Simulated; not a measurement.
# Direct or indirect: CsSnBr3 (Pm-3m)

```cif
data_structure
_symmetry_space_group_name_H-M 'P 1'
_symmetry_Int_Tables_number 1
_cell_length_a 5.8390
_cell_length_b 5.8390
_cell_length_c 5.8390
_cell_angle_alpha 90.000
_cell_angle_beta 90.000
_cell_angle_gamma 90.000
_cell_volume 199.07
loop_
_atom_site_label
_atom_site_type_symbol
_atom_site_fract_x
_atom_site_fract_y
_atom_site_fract_z
_atom_site_occupancy
Cs1 Cs 0.00000 0.00000 0.00000 1
Sn1 Sn 0.50000 0.50000 0.50000 1
Br1 Br 0.00000 0.50000 0.50000 1
Br2 Br 0.50000 0.50000 0.00000 1
Br3 Br 0.50000 0.00000 0.50000 1
```

Method: PBE, independent particles, without spin-orbit coupling, line width 0.1 eV (Gaussian). The band structure gives a fundamental gap of 0.50 eV. The spectrum of vertical transitions near the edge:

```csv
E (eV),"Im ε, E ∥ xyz"
0.00,0.00
0.12,0.00
0.24,0.00
0.36,0.02
0.48,0.33
0.60,1.06
0.72,1.46
0.84,1.68
0.96,1.88
1.08,2.07
1.20,2.27
1.32,2.49
1.44,2.76
1.56,3.07
1.68,3.46
1.80,4.00
```

Task: Is the gap direct or indirect, and about where do vertical transitions set in?

Result: Direct: the band path has its least direct gap at the fundamental one, 0.50 eV, and the curves rise from there. Lines are broadened by 0.1 eV, which spreads the edge.

What the underlying runs cost (PBE, CsSnBr3, 5 atoms, k-mesh 4×4×4, cutoff 420 eV), all on 4 threads of Intel Xeon Platinum 8488C (Sapphire Rapids), shared host:

| run | dense mesh | wall time |
| --- | --- | --- |
| SCF and bands | – | 8.3 s |
| SCF and optical response | 4×4×4 | 13 s |

[Logs are printed without paths, hosts, clocks, repeated set-up lines and the standing remarks that a program may print on its own settings, such as how far it seeks lower states.]
